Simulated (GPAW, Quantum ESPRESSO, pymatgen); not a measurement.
# HgSe: is the PBE cell converged?, part 2 of 2

A determination of HgSe (Inorganic Materials (USSR) (see: Izv.Akad.Nauk, Neorg.Mater.) 4 30 1968; from the Crystallography Open Database) has the symmetry F-43m by its coordinates and, in the standard setting, a = 6.0780 Å; the temperature isn't stated. The entry comes from a compilation or from a paper whose title names another subject. Of 2 other database entries left by a screen for date, conditions and known doubts (one for each paper, copies merged, outliers from papers on other subjects dropped), 2 agree within 0.3 % on the edges; their volumes differ by -0.3 to +0.3 %. The runs start from another database entry of the same phase, one of these (a = 6.0720 Å). The calculations give a static lattice, without the thermal and zero-point expansion that the measured cell holds, so a cell somewhat smaller than measured can be the better one. Before PBE is judged against this, how far do numerical settings and the program move its result?

Plane-wave DFT relaxations.

So far. Step 5 (PBE, cutoff 408 eV): PBE, cutoff 408 eV: volume error +9.5 %, against +9.5 % for PBE; the edges move by 0.01 % at most.

## (6) PBE, k-mesh 10×10×10

Level of this step: DFT, PBE, plane waves, GBRV 1.5 ultrasoft potentials, scalar-relativistic, no spin, cell and ions relaxed at zero pressure, no thermal or zero-point expansion (Quantum ESPRESSO).

This run takes the base input with another k-mesh, to see whether the cell has converged in Brillouin-zone sampling.

pw.in reads:

```
&control
  calculation = 'vc-relax'
  pseudo_dir = './'
  outdir = './tmp'
  disk_io = 'none'
  tstress = .true.
  tprnfor = .true.
  forc_conv_thr = 3.89e-04
  etot_conv_thr = 1.0e-4
  nstep = 60
/
&system
  ibrav = 0
  nat = 2
  ntyp = 2
  ecutwfc = 40
  ecutrho = 240
  occupations = 'smearing'
  smearing = 'fd'
  degauss = 0.00367
/
&electrons
  conv_thr = 1.0e-08
  mixing_beta = 0.4
  electron_maxstep = 120
/
&ions
/
&cell
  press_conv_thr = 0.15
/
ATOMIC_SPECIES
  Hg 200.592 hg_pbe_v1.uspp.F.UPF
  Se 78.971 se_pbe_v1.uspp.F.UPF
CELL_PARAMETERS angstrom
  0.00000000 3.03600000 3.03600000
  3.03600000 0.00000000 3.03600000
  3.03600000 3.03600000 0.00000000
ATOMIC_POSITIONS crystal
  Hg 0.00000000 0.00000000 0.00000000
  Se 0.25000000 0.25000000 0.25000000
K_POINTS automatic
  10 10 10 0 0 0
```

Launch:

```sh
OMP_NUM_THREADS=1 mpirun -n 4 pw.x -nk 4 -in pw.in > pw.x.log
```

The log of the run:

```text
[banner, memory and clock lines left out]
Program PWSCF v.7.5 starts

          URL

     Message from routine setup:
     using ibrav=0 with symmetry is DISCOURAGED, use correct ibrav instead

     G-vector sticks info

     bravais-lattice index     =            0
     lattice parameter (alat)  =       8.1136  a.u.
     unit-cell volume          =     377.6869 (a.u.)^3
     number of atoms/cell      =            2
[...]
Total force =     0.000000     Total SCF correction =     0.000000

     Computing stress (Cartesian axis) and pressure

          total   stress  (Ry/bohr**3)                   (kbar)     P=        0.01
[...]
0.00000000   0.00000008   0.00000000            0.00        0.01        0.00
  -0.00000000   0.00000000   0.00000008           -0.00        0.00        0.01

     Message from routine punch:
     Nothing written, as per user request (disk_io='none')

     [... timings left out ...]
[key lines of the parts left out:]
!    total energy              =    -151.41028630 Ry
the Fermi energy is     5.2868 ev
convergence has been achieved in  10 iterations
```

Wall time 29 s (4 MPI ranks of Arm Neoverse V2, shared host); peak memory 0.39 GiB.

Conventional cell: a = 6.2646 Å (+3.07 %); volume 30.732 Å³ an atom.

PBE, k-mesh 10×10×10: volume error +9.5 %, against +9.5 % for PBE; the edges move by 0.01 % at most.

## (7) PBE (GPAW)

PBE is run once more in GPAW, as an independent check.

An ASE script drives it: GPAW 26.7.0, plane waves to 700 eV, k-mesh 8×8×8, Fermi–Dirac 0.05 eV, symmetry fixed, BFGS on atoms and cell to 0.01 eV/Å.

Launch:

```sh
OMP_NUM_THREADS=1 mpirun -n 4 gpaw python run.py > run.log
```

The log of the run:

```text
Step     Time          Energy          fmax
BFGS:    0 --:--:--       -4.810910        0.922748
BFGS:    1 --:--:--       -4.843293        0.712912
BFGS:    2 --:--:--       -4.895671        0.083285
BFGS:    3 --:--:--       -4.896501        0.008977
converged: True
cell: [ 4.43293  4.43293  4.43293 60.      60.      60.     ]
pressure (GPa): 0.047
```

Conventional cell: a = 6.2691 Å (+3.14 %); volume 30.798 Å³ an atom.

PBE (GPAW): volume error +9.7 %, against +9.5 % for PBE; the edges move by 0.07 % at most.

## (8) PBE (QE, PseudoDojo)

Quantum ESPRESSO runs PBE again with another set of potentials, PseudoDojo 0.4.1 norm-conserving, and a cutoff of 1143 eV that wasn't tested.

pw.in: that of step 6 with these lines changed.

```diff
@@ -15,4 +15,4 @@
   ntyp = 2
-  ecutwfc = 40
-  ecutrho = 240
+  ecutwfc = 84
+  ecutrho = 336
   occupations = 'smearing'
@@ -32,4 +32,4 @@
 ATOMIC_SPECIES
-  Hg 200.592 hg_pbe_v1.uspp.F.UPF
-  Se 78.971 se_pbe_v1.uspp.F.UPF
+  Hg 200.592 Hg.upf
+  Se 78.971 Se.upf
 CELL_PARAMETERS angstrom
@@ -42,2 +42,2 @@
 K_POINTS automatic
-  10 10 10 0 0 0
+  8 8 8 0 0 0
```

Launch:

```sh
OMP_NUM_THREADS=1 mpirun -n 4 pw.x -nk 4 -in pw.in > pw.x.log
```

The log of the run:

```text
[banner, memory and clock lines left out]
Program PWSCF v.7.5 starts

          URL

     Message from routine setup:
     using ibrav=0 with symmetry is DISCOURAGED, use correct ibrav instead

     G-vector sticks info

     bravais-lattice index     =            0
     lattice parameter (alat)  =       8.1136  a.u.
     unit-cell volume          =     377.6869 (a.u.)^3
     number of atoms/cell      =            2
[...]
Total force =     0.000000     Total SCF correction =     0.000000

     Computing stress (Cartesian axis) and pressure

          total   stress  (Ry/bohr**3)                   (kbar)     P=        1.36
[...]
0.00000000   0.00000927   0.00000000            0.00        1.36        0.00
   0.00000000   0.00000000   0.00000927            0.00        0.00        1.36

     Message from routine punch:
     Nothing written, as per user request (disk_io='none')

     [... timings left out ...]
[key lines of the parts left out:]
!    total energy              =    -575.74406078 Ry
the Fermi energy is     7.8460 ev
convergence has been achieved in  10 iterations
```

It took 57 s on 4 MPI ranks; peak memory 0.42 GiB; 3.8 min of CPU time.

Conventional cell: a = 6.2497 Å (+2.82 %); volume 30.513 Å³ an atom.

The last calculation, on a fresh basis, leaves +0.14 GPa. That residue limits the comparison, and a cutoff test may show a larger error.

PBE (QE, PseudoDojo): volume error +8.7 %, against +9.5 % for PBE; the edges move by 0.24 % at most; the session doesn't test why.

## (9) All runs together

```csv
run,Δa (%),ΔV (%),wall time
PBE,+3.08,+9.5,22 s
"PBE, k-mesh 4×4×4",+3.32,+10.3,11 s
"PBE, cutoff 735 eV",+3.06,+9.5,30 s
"PBE, cutoff 408 eV",+3.07,+9.5,14 s
"PBE, k-mesh 10×10×10",+3.07,+9.5,29 s
PBE (GPAW),+3.14,+9.7,-
"PBE (QE, PseudoDojo)",+2.82,+8.7,57 s
```

Quantum ESPRESSO times are on 4 MPI ranks of Arm Neoverse V2, shared host.

## (10) Outcome

```json
{"measured volume": "28.067 Å³ an atom", "PBE, base settings": "30.737 Å³ an atom (+9.5 %)", "range over the runs of the table": "+8.7 to +10.3 %"}
```

**Reading.** Among the runs of the table, settings and programs move the PBE volume by 0.8 points at most (PBE (QE, PseudoDojo)) and single edges by 0.25 %, against a volume error of +9.5 % in the base run. A denser mesh and a higher cutoff move no edge by more than 0.02 %. Across programs and their potentials the volume differs by +0.2 points (PBE (GPAW)) and -0.8 points (PBE (QE, PseudoDojo)); their own cutoffs and meshes weren't tested, so this compares set-ups and not programs. Thermal and zero-point motion add to the measured volume, from a few tenths of a percent in stiff or open networks to a few percent in soft salts, soft metals and crystals of the lightest elements. A static lattice lacks it, so the fair target lies below the measured volume, by an amount that wasn't calculated. The other entries differ from the reference by up to 0.3 % in volume. No run shown here has spin-orbit coupling, which can matter for elements this heavy. The series held 12 more runs that this account leaves out, of which 2 used unsound settings on purpose. Their results may lie outside the ranges given here.

[Logs are printed without paths, hosts, clocks, repeated set-up lines and the standing remarks that a program may print on its own settings, such as how far it seeks lower states.]

[Hosts, paths, dates, database ids (printed as entryN), source tags and the programs' standing remarks are cut or masked in the printed files.]

[Quantum ESPRESSO's closing line is left out.]
